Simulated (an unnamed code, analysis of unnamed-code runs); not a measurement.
# KS(100): segregation of V_S, part 2 of 2

How does the energy of V_S change with depth under the (100) face of KS? Model: a cell of 48 host atoms with 1 S taken out, a symmetric slab with vacuum.

unnamed code; plane-wave PAW DFT, PBEsol; a slab with vacuum, neutral defects.

So far. Step 2 (The clean slab): On a dense mesh the slab's energy differs by under 1 meV an atom, so the sampling is kept; the layers are compared at one sampling, where most of this error should cancel, which was not tested. Step 3 (Does the supercell reconstruct?): Atoms end at most 0.01 Å from the small cell's positions, so the small cell's structure is at least a local minimum.

## Step 4: The defect, layer by layer (continued)

Level of this step: plane-wave PAW DFT, PBEsol, periodic cell with vacuum; relaxation of a neutral defect in a slab; PAW set soft_1 (unnamed code).

The steps of the relaxation:

| step | energy less that of the first step (eV) | largest force component (eV/Å) |
| --- | --- | --- |
| 1 | 0.0000 | 1.3420 |
| 2 | -0.3715 | 0.3005 |
| 3 | -0.5208 | 0.2322 |
| 4 | -0.6347 | 0.2211 |
| 5 | -0.7403 | 0.1617 |
| 6 | -0.7973 | 0.0919 |
| 7 | -0.8151 | 0.0371 |
| 8 | -0.8185 | 0.0338 |
| 9 | -0.8215 | 0.0193 |

The atoms that moved most (Å, from the sites as typed, ahead of the random displacement):

| atom | dx | dy | dz | length |
| --- | --- | --- | --- | --- |
| S44 | 0.154 | -0.973 | -0.410 | 1.067 |
| K8 | -0.459 | 0.539 | -0.130 | 0.720 |
| K31 | -0.389 | -0.375 | -0.178 | 0.569 |
| K33 | 0.262 | 0.032 | -0.414 | 0.491 |
| K30 | 0.059 | -0.155 | 0.100 | 0.194 |
| K7 | 0.011 | 0.165 | 0.015 | 0.166 |
| K10 | -0.007 | 0.045 | 0.135 | 0.142 |
| S45 | -0.078 | 0.071 | 0.083 | 0.134 |

Neighbours of the ideal centre at the end:

| atom | distance (Å) |
| --- | --- |
| S44 | 1.237 |
| K8 | 2.297 |
| K35 | 2.914 |
| K7 | 3.078 |
| K33 | 3.523 |
| S21 | 3.661 |
| K31 | 4.089 |
| K30 | 4.555 |

All relaxations:

| layer | depth (Å) | moment (μB) | outcome | structures computed | largest displacement from the input (Å) | time |
| --- | --- | --- | --- | --- | --- | --- |
| 1 | 0.22 | 0 | converged | 9 | 1.07 | 11 s |
| 2 | 2.30 | 0 | converged | 8 | 1.00 | 8.1 s |
| 3 | 4.99 | 0 | converged | 5 | 0.26 | 6 s |

The relaxation ends 17 meV an atom lower than the displaced start, with a largest force component of 0.019 eV/Å.

## Step 5: Energies and states

Single points on the relaxed structures give the energies, all at one sampling, and show where the defect's states lie.

layer1_M0.point.pbesol/input.yaml

```yaml
crystal:
  lattice:
    - [0.0, 11.69228, 0.0]
    - [-8.512544, 0.0, 0.0]
    - [0.0, 0.0, 26.0]
  atoms:
    - { symbol: K, position: [0.25032206, 0.38799634, 0.36366905] }
    - { symbol: K, position: [0.2498545, 0.92552056, 0.45817779] }
[... 4 atom lines left out ...]
    - { symbol: K, position: [0.26452655, 0.88785009, 0.63846937] }
    - { symbol: K, position: [0.29617348, 0.52543711, 0.72842295] }
[... 12 atom lines left out ...]
    - { symbol: S, position: [0.09718864, 0.75668746, 0.72690213] }
[... 11 atom lines left out ...]
    - { symbol: K, position: [0.50307417, 0.52471741, 0.61848956] }
[... 1 atom line left out ...]
    - { symbol: K, position: [0.50148349, 0.06337384, 0.72798707] }
[... 8 atom lines left out ...]
    - { symbol: S, position: [0.50853469, 0.72878602, 0.70864568] }
[... 2 atom lines left out ...]
    - { symbol: S, position: [0.83997316, 0.25508477, 0.64767915] }
basis:
  ecutwfc: 420
  xc_grid: 2
hamiltonian:
  xc: pbesol
  pseudopotentials: { kind: paw, paw: { folder: soft_1 }, xc_functional: pbe }
kpoints:
  mp_grid: { grid: [2, 2, 1] }
scf:
  occupations: { method: fermi_dirac, width: 0.01 }
  max_iter: 80
output:
  forces: true
  eigenvalues: true
  eigenstates: { localisation: true }
  populations: true
checkpoint:
  write: "../layer1_M0.point.pbesol.run"
  compress: false
  write_wavefunctions: false
  write_every: 100000
```

On the command line:

```
$ dft run input.yaml --threads 32 --pin off --max-ram 84787MiB --backend cuda --events-out ev --progress --plain --runs-dir out --max-vram 78GiB
```

Numbers of over 12 decimals in the logs are rounded to 6 here.

The program printed:

```text
[...]
Crystal: 47 atoms, lattice volume = 2587.807 Å³
Basis set: ecut = 420 eV, 50629 PW (Γ), exchange–correlation on 160×120×360 points (8 copies of the dense FFT grid, shifted against one another)
Bands: 224, of which v1, the nominal top of the filled ones, is band 177 counted from 1 (176 counted from 0)
[...]
k-points: 4
[...]
SCF iter   1: F=—  HF=-56791.826163 eV  |F-HF|=—  |Δ(HF+E_count)|=         —  Δρ=2.65e-2  dr2=3.98e1  ethr=3.10e-3  ⟨swp⟩=9.5  Hψ=4572  notcnv=0  defer=67
[...]
SCF iter   2: F=—  HF=-56778.959395 eV  |F-HF|=—  |Δ(HF+E_count)|=    1.29e1  Δρ=1.10e-2  dr2=4.64e0  ethr=3.10e-3  ⟨swp⟩=3.0  Hψ=1685  notcnv=0  defer=163
[...]
SCF iter   9: F=—  HF=-56778.100462 eV  |F-HF|=—  |Δ(HF+E_count)|=   1.90e-6  Δρ=4.07e-6  dr2=1.10e-6  ethr=3.03e-9  ⟨swp⟩=2.0  Hψ=1022  notcnv=0  defer=153
SCF iter  10: F=-56778.100462 eV  HF=-56778.100462 eV  |F-HF|=5.19e-9  |Δ(HF+E_count)|=   2.39e-7  Δρ=1.39e-6  dr2=8.91e-8  ethr=2.82e-11  ⟨swp⟩=20.2  Hψ=6125  notcnv=0
SCF 1 converged in 10 iterations: F = -56778.100462 eV  dr2 = 8.91e-8
[...]
SCF converged after 10 iterations
Free energy (F): -56778.100462 eV
[...]
Fermi energy:    1.368165 eV
[...]
--- Löwdin populations: 47 sites ---
[...]
spilling = 0.007986 (of n_electrons = 354.000000)
[...]
```

The job ended after 3.6 s (1 × NVIDIA GB200 with 32 threads of Arm Neoverse V2, shared host; peak memory 2.2 GiB; 29 s of CPU time).

Reading the cycles: dr2 is the Hartree energy of the density residual (eV), the measure of convergence; HF is the Harris–Foulkes estimate of the energy, which meets the free energy F at convergence.

States next to the filling edge at the first k-point, on the run's own zero (eigenstates.tsv). The participation number counts the atoms that a state is spread over, of 47; bands count from 0.

| spin | band | energy (eV) | occupation | participation | largest share on | share |
| --- | --- | --- | --- | --- | --- | --- |
| both | 171 | 0.315 | 2.00 | 1.5 | S44 | 0.80 |
| both | 172 | 0.492 | 2.00 | 3.1 | S45 | 0.40 |
| both | 173 | 0.559 | 2.00 | 5.7 | S14 | 0.21 |
| both | 174 | 0.610 | 2.00 | 5.5 | S13 | 0.22 |
| both | 175 | 0.713 | 2.00 | 2.7 | S45 | 0.43 |
| both | 176 | 0.880 | 2.00 | 4.9 | S13 | 0.23 |
| both | 177 | 1.853 | 0.00 | 13.1 | S15 | 0.10 |
| both | 178 | 1.896 | 0.00 | 6.5 | S18 | 0.19 |
| both | 179 | 2.009 | 0.00 | 6.5 | S47 | 0.20 |
| both | 180 | 2.182 | 0.00 | 10.9 | S43 | 0.11 |
| both | 181 | 2.515 | 0.00 | 16.4 | K5 | 0.11 |

Under PBEsol, periodic cell with vacuum at the first k-point of a 2×2×1 Γ-centred mesh, the highest filled state is spread over 5 of 47 atoms, and the lowest empty one, 0.97 eV above it, is spread over 13 of 47 atoms.

Against the clean slab and S (S12 rings, Pnnm; not the stable S8 form):

| layer | depth (Å) | total moment (μB) | formation energy (eV) | against the deepest layer (eV) |
| --- | --- | --- | --- | --- |
| 1 | 0.22 | 0 | 0.62 | -0.44 |
| 2 | 2.30 | 0 | 0.94 | -0.11 |
| 3 | 4.99 | 0 | 1.05 | 0.00 |

## Step 6: Outcome

| Quantity | Value |
| --- | --- |
| highest less deepest of the layers obtained (PBEsol) | -0.44 eV |
| layer of the lowest energy (PBEsol) | 1 |

In words: Under PBEsol V_S is 0.44 eV lower in layer 1 than in layer 3, 5.0 Å down, so it segregates to the surface. At 600 K the Boltzmann factor between the best layer and the deepest is about 4713 a site, entropy of vibration left out. The two deepest layers differ by 0.11 eV, so it has not levelled off: the slab is too thin, or the sites are unlike. The clean slab's gap at this sampling is 0.93 eV. Limits: neutral states alone; one site a layer, which need not be the same crystallographic site in every layer, at most four layers; one defect on one side of the slab, 8.5 Å from its images and with no dipole correction; the deepest layer of so thin a slab is not yet bulk, and the thickness was not varied; the in-plane lattice is the database's, not relaxed here; no adsorbates, no temperature.

[Logs are printed without paths, hosts, clocks, repeated set-up lines and the standing remarks that a program may print on its own settings, such as how far it seeks lower states.]

[Hosts, paths, dates, database ids (printed as entryN), source tags and the programs' standing remarks are cut or masked in the printed files.]

[Maps of the electrostatic potential energy from the unnamed code leave out the sawtooth potential of an applied field or a dipole correction, so their vacuum need not be flat.]
